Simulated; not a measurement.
# Angle-resolved view of monolayer GaS, part 2 of 2

Aim: the bands that angle-resolved photoemission would see on monolayer GaS, and the vacuum level.

DFT, PBE, plane-wave PAW, default files, scalar-relativistic (the session's first sound run).

So far, gap on the k-mesh (eV): step 2 (the crystal that the slab is cut from) 1.58.

## Step 4: Bands by layer (continued)

From the valence-band maximum. The planar mean, electrostatic potential by z:

z (Å), planar mean, electrostatic potential (eV) and a bar from the least value:
```
      0.0       6.27 ##############################
      0.5       6.27 ##############################
      1.0       6.27 ##############################
      1.5       6.27 ##############################
      2.0       6.27 ##############################
      2.5       6.27 ##############################
      3.0       6.27 ##############################
      3.5       6.27 ##############################
      4.0       6.27 ##############################
      4.5       6.26 ##############################
      5.0       6.25 ##############################
      5.5       6.18 ##############################
      6.0       5.87 #############################
      6.5       4.40 ##########################
      7.0      -1.48 #############
      7.5      -5.82 ####
      8.0      -7.42 
      8.5      -4.93 #####
      9.0      -2.86 ##########
      9.5       1.57 ####################
     10.0       2.44 ######################
     10.5      -1.70 #############
     11.0      -4.48 ######
     11.5      -6.66 ##
     12.0      -6.57 ##
     12.5      -3.37 #########
     13.0       3.26 #######################
     13.5       5.64 #############################
     14.0       6.13 ##############################
     14.5       6.24 ##############################
     15.0       6.26 ##############################
     15.5       6.26 ##############################
     16.0       6.27 ##############################
     16.5       6.27 ##############################
     17.0       6.27 ##############################
     17.5       6.27 ##############################
     18.0       6.27 ##############################
     18.5       6.27 ##############################
     19.0       6.27 ##############################
     19.5       6.27 ##############################
```

Shapes are the site's partial DOS without matrix elements, which overweights lines from ligand s bands. Intensity against emission energy less the core level's binding energy, zero at the valence-band maximum; read off at these points; 7 of 10 lines; values in % of the unpolarised maximum:

```csv
emission energy less the core level's binding energy (eV),S K-beta,"S K-beta, E along x","S K-beta, E along y","S K-beta, E along z","S L2,3",Ga K-beta valence,"Ga K-beta valence, E along x"
-16,0.503,0.500,0.500,0.509,4.84,7.14,7.63
-15,0.929,0.891,0.891,1.00,13.6,11.8,12.7
-14,1.57,1.59,1.59,1.54,28.0,18.7,20.0
-13,1.38,1.44,1.44,1.24,47.1,28.2,30.6
-12,1.43,1.55,1.55,1.18,92.9,35.8,41.2
-11,1.20,1.31,1.31,0.980,48.1,28.2,33.1
-10,1.29,1.45,1.45,0.983,11.4,17.4,19.2
-9,1.84,2.13,2.13,1.25,5.02,13.7,13.3
-8,3.36,4.10,4.10,1.87,3.18,15.2,12.7
-7,9.87,12.9,12.9,3.72,3.95,23.5,16.8
-6,22.0,27.8,27.8,10.4,16.0,37.9,23.8
-5,19.3,24.2,24.2,9.48,6.57,43.7,33.2
-4,28.2,30.7,30.7,23.2,6.10,63.4,59.4
-3,60.2,58.0,58.0,64.5,7.52,94.1,92.1
-2,99.5,85.3,85.3,128,6.87,98.9,96.3
-1,59.8,57.8,57.8,63.7,2.88,82.8,60.4
0,31.0,13.8,13.8,65.5,0.983,49.6,27.6
1,6.09,4.25,4.25,9.76,0.378,22.6,13.8
```

Sums over each group's atoms; left-over states aren't shared out by site. Site centres, by row:

```csv
group,element,shell,occupied states,centre of occupied part (eV),centre up to the window's top (eV)
layer 1,S,3s,1.643,-11.17,-9.204
layer 1,S,3p,4.447,-2.726,-1.381
layer 2,Ga,4s,1.117,-6.219,-2.394
layer 2,Ga,4p,1.73,-4.852,0.4734
layer 2,Ga,3d,9.988,-13.95,-13.94
layer 3,Ga,4s,1.117,-6.219,-2.394
layer 3,Ga,4p,1.73,-4.852,0.4734
layer 3,Ga,3d,9.988,-13.95,-13.94
other layers,S,3s,1.643,-11.17,-9.204
other layers,S,3p,4.447,-2.726,-1.381
```

Window up to 6.3 eV. Shell moments, by row:

```csv
element,shell,occupied states an atom,centre of occupied part (eV),rms width of occupied part (eV),centre up to the window's top (eV),rms width up to the window's top (eV)
S,3s,1.643,-11.17,2.991,-9.204,5.884
S,3p,4.447,-2.726,2.066,-1.381,3.365
Ga,4s,1.117,-6.219,3.32,-2.394,5.581
Ga,4p,1.73,-4.852,4.287,0.4734,5.686
Ga,3d,9.988,-13.95,0.8001,-13.94,0.9542
```

Shapes are the site's partial DOS without matrix elements, which overweights lines from ligand s bands. Emission peaks, by row:

```csv
line,energy (eV),height (%)
S K-beta,-5.717,23.44
S K-beta,-1.967,100
"S K-beta, E along x",-5.667,29.65
"S K-beta, E along x",-2.017,85.41
"S K-beta, E along y",-5.667,29.65
"S K-beta, E along y",-2.017,85.41
"S K-beta, E along z",-5.817,11.1
"S K-beta, E along z",-1.917,129.6
"S K-beta, E along z",-0.1668,72.21
"S L2,3",-14.12,28.17
"S L2,3",-11.72,100
"S L2,3",-5.867,16.93
"S L2,3",-3.317,10.85
"S L2,3",-1.867,7.056
Ga K-beta valence,-11.97,35.82
Ga K-beta valence,-2.317,100
"Ga K-beta valence, E along x",-11.87,41.47
"Ga K-beta valence, E along x",-2.367,99.53
"Ga K-beta valence, E along y",-11.87,41.47
"Ga K-beta valence, E along y",-2.367,99.53
"Ga K-beta valence, E along z",-12.37,25.66
"Ga K-beta valence, E along z",-5.617,70
"Ga K-beta valence, E along z",-0.9668,127.8
Ga L3-N1,-12.42,20.38
Ga L3-N1,-6.017,100
Ga L3-N1,-0.9668,22.04
```

The spectra weight each projected shell by its atomic cross section (Dirac–Hartree–Slater) and angular factor, for linear light with the analyser at 54.7° from the polarisation. Broadening, on top of any smearing of the DOS itself: a Gaussian of 0.6 eV and a Lorentzian of 0.1 eV plus 0.08 times the binding energy (full widths), Fermi edge at 300 K. Each atom is damped by exp[−depth/(λ cos θ)], θ = 75° from the normal, λ from the universal curve. Curves are cut 10 eV under the photon energy, above any shell that the free atom's threshold puts out of reach, or at the lower edge of the window: 16.3 eV at 100 eV, 16.3 eV at 1486.7 eV, 16.3 eV at 8047.8 eV and 16.3 eV at 9251.7 eV. Dipole terms alone, which is rough above 3 keV; no background, satellites or final-state effects.

How the area divides among the shells (%):

```csv
shell,100 eV,1486.7 eV,8047.8 eV,9251.7 eV
S 3s,3.9,9.2,34.5,36.3
S 3p,11.7,6.5,5.3,4.9
Ga 4s,0.4,3.5,25.6,28.5
Ga 4p,0.2,2.0,4.7,4.7
Ga 3d,83.8,78.7,29.9,25.6
```

Cross sections used, in Mb an electron:

```csv
shell,100 eV,1486.7 eV,8047.8 eV,9251.7 eV
S 3s,0.12,9.8e-4,1.5e-5,1.0e-5
S 3p,0.13,2.5e-4,8.4e-7,5.0e-7
Ga 4s,0.038,5.8e-4,1.6e-5,1.2e-5
Ga 4p,0.0097,2.1e-4,1.9e-6,1.3e-6
Ga 3d,0.81,0.0015,2.2e-6,1.2e-6
```

Regions along c: top from 11.0 to 16.2 Å, middle from 8.7 to 11.0 Å. The top region's edge passes close to a layer, so the weights are only a guide.

States with weight above 0.08 nearest the zero at K of the zone, within the window kept, -6.7 to 5.7 eV (levels that the program groups as degenerate share a row):

```csv
E (eV),"weight, total","weight, top","weight, middle"
-6.55,1.00,0.34,0.31
-5.67,1.00,0.45,0.09
-4.12,1.00,0.42,0.16
-3.73,1.00,0.46,0.08
-2.18,1.00,0.38,0.23
-1.55,1.00,0.44,0.12
-1.35,1.00,0.22,0.56
2.75,1.00,0.21,0.57
3.89,1.00,0.34,0.31
5.00,1.00,0.20,0.60
```

States with weight above 0.08 nearest the zero at Γ of the zone, within the window kept, -6.7 to 5.7 eV (levels that the program groups as degenerate share a row):

```csv
E (eV),"weight, total","weight, top","weight, middle"
-6.01,1.00,0.20,0.60
-3.29,1.00,0.40,0.19
-0.82,2.00,0.94,0.11
-0.72,2.00,0.96,0.08
-0.11,1.00,0.36,0.27
2.60,1.00,0.43,0.14
3.67,1.00,0.44,0.12
5.39,2.00,0.62,0.74
```

States with weight above 0.08 nearest the zero at M of the zone, within the window kept, -6.7 to 5.7 eV (levels that the program groups as degenerate share a row):

```csv
E (eV),"weight, total","weight, top","weight, middle"
-5.93,1.00,0.45,0.10
-3.04,1.00,0.31,0.38
-2.11,1.00,0.45,0.10
-1.89,1.00,0.47,0.06
-1.82,1.00,0.43,0.13
-1.20,1.00,0.27,0.45
2.54,1.00,0.30,0.40
2.79,1.00,0.40,0.19
4.64,1.00,0.37,0.26
4.86,1.00,0.36,0.28
```

The largest force component on a free atom is 0.081 eV/Å. The relaxation held a dispersion term that this run leaves out, so the two needn't agree; the term doesn't enter the levels.

## Step 5: With spin–orbit coupling

This step: DFT, PBE, plane-wave PAW, default files, with spin-orbit coupling.

Spin–orbit coupling splits and shifts levels of heavy atoms, so the bands are solved again with spinors.

input.yaml

```yaml
crystal:
  lattice:
    - [3.5920749661, 0.0, 0.0]
    - [-1.7960374831, 3.110828173, 0.0]
    - [0.0, 0.0, 19.65]
  atoms:
    - { symbol: S, position: [0.6666666667, 0.3333333333, 0.6179130351] }
    - { symbol: Ga, position: [0.3333333333, 0.6666666667, 0.5623405004] }
    - { symbol: Ga, position: [0.3333333333, 0.6666666667, 0.4376594996] }
    - { symbol: S, position: [0.6666666667, 0.3333333333, 0.3820869649] }
kpoints:
  mp_grid: { grid: [12, 12, 1] }
  band_path:
    path:
      - [0.3333333333333, 0.3333333333333, 0.0]
      - [0.0, 0.0, 0.0]
      - [0.5, 0.0, 0.0]
      - [0.3333333333333, 0.3333333333333, 0.0]
    npoints: 20
scf:
  occupations: { method: fermi_dirac, width: 0.02 }
  n_extra_bands: 16
hamiltonian:
  xc: pbe
  pseudopotentials: { kind: paw_fr }
output:
  forces: true
  write_potential: true
  volumetric_format: []
  fatbands: true
magnetization:
  noncollinear: true
  spin_orbit: true
```

On the command line:

```sh
$ dft run input.yaml --threads 2 --pin off --max-ram 4096MiB --backend cpu --events-out ev --progress --plain --runs-dir out
```

Elapsed: 3.1 min, on 2 threads of Arm Neoverse V1, shared host; peak memory 1.1 GiB; 6.3 min of CPU time.

This step gave:

| Item | Value |
| --- | --- |
| free energy | -9372.9572 eV |
| Fermi energy | -0.3146 eV |
| gap on the k-mesh | 2.537 eV |
| gap on the path | 2.534 eV |
| least direct gap on the path | 2.706 eV |
| valence top on path | 0.0026 eV |
| ionisation potential, upper face | 6.264 eV |
| ionisation potential, lower face | 6.264 eV |

The electronic bands at the labelled points (eV, zero at the valence-band maximum; v1 is the highest filled band, c1 the lowest empty one):

```csv
point,v4,v3,v2,v1,c1,c2,c3,c4
K,-1.56,-1.55,-1.36,-1.34,2.74,2.76,3.88,3.90
halfway,-1.97,-1.96,-0.16,-0.16,3.74,3.75,3.99,4.02
Γ,-0.69,-0.69,-0.11,-0.11,2.60,2.60,3.67,3.67
halfway,-1.38,-1.38,-0.10,-0.10,3.22,3.22,3.56,3.56
M,-1.82,-1.82,-1.20,-1.20,2.54,2.54,2.79,2.79
halfway,-1.67,-1.65,-1.20,-1.19,2.99,3.00,3.50,3.52
K,-1.56,-1.55,-1.36,-1.34,2.74,2.76,3.88,3.90
```

The two runs compared:

```csv
quantity,this run,base run,difference
"ionisation potential, upper face (eV)",6.2638,6.2664,-0.00260
upper vacuum level less the lowest empty level (Kohn–Sham affinity) (eV),3.7269,3.7271,-2.0e-4
gap on the k-mesh (eV),2.5370,2.5393,-0.00232
```

On this path the gap is indirect, 2.53 eV, with the valence top between K and Γ and the conduction bottom at M. The least direct gap is 2.71 eV.

## Step 6: Results

* ionisation potential: 6.27 eV
* electron affinity (Kohn–Sham): 3.73 eV

The valence top of monolayer GaS lies 6.27 eV below the vacuum and the lowest empty level 3.73 eV without spin–orbit coupling (6.26 and 3.73 eV with it). The gap on the path is indirect, from a point between K and Γ to M; with spin–orbit coupling it is indirect, from a point between K and Γ to M, 2.53 eV. The scalar-relativistic gap is 0.96 eV wider than in the crystal as given, the usual direction, since the bands that disperse along the stacking narrow in few sheets; relaxation of the sheet may add to it. In the main run, from 1486.7 eV towards hard X-rays the S 3s share grows by 27 points, as its cross section falls more slowly with photon energy than those of the shells it gains on. With spin-orbit coupling on, the ionisation potential stays within 0.02 eV. Semilocal functionals put filled localised shells such as Ga 3d too near the top of the filled states. The affinity uses the Kohn–Sham gap, which is too small, so the true affinity is lower and the true ionisation potential usually higher.

[Logs are printed without paths, hosts, clocks, repeated set-up lines and the standing remarks that a program may print on its own settings, such as how far it seeks lower states.]

[Hosts, paths, dates, database ids (printed as entryN), source tags and the programs' standing remarks are cut or masked in the printed files.]

[Maps of the electrostatic potential energy from the program leave out the sawtooth potential of an applied field or a dipole correction, so their vacuum need not be flat; work functions include it.]
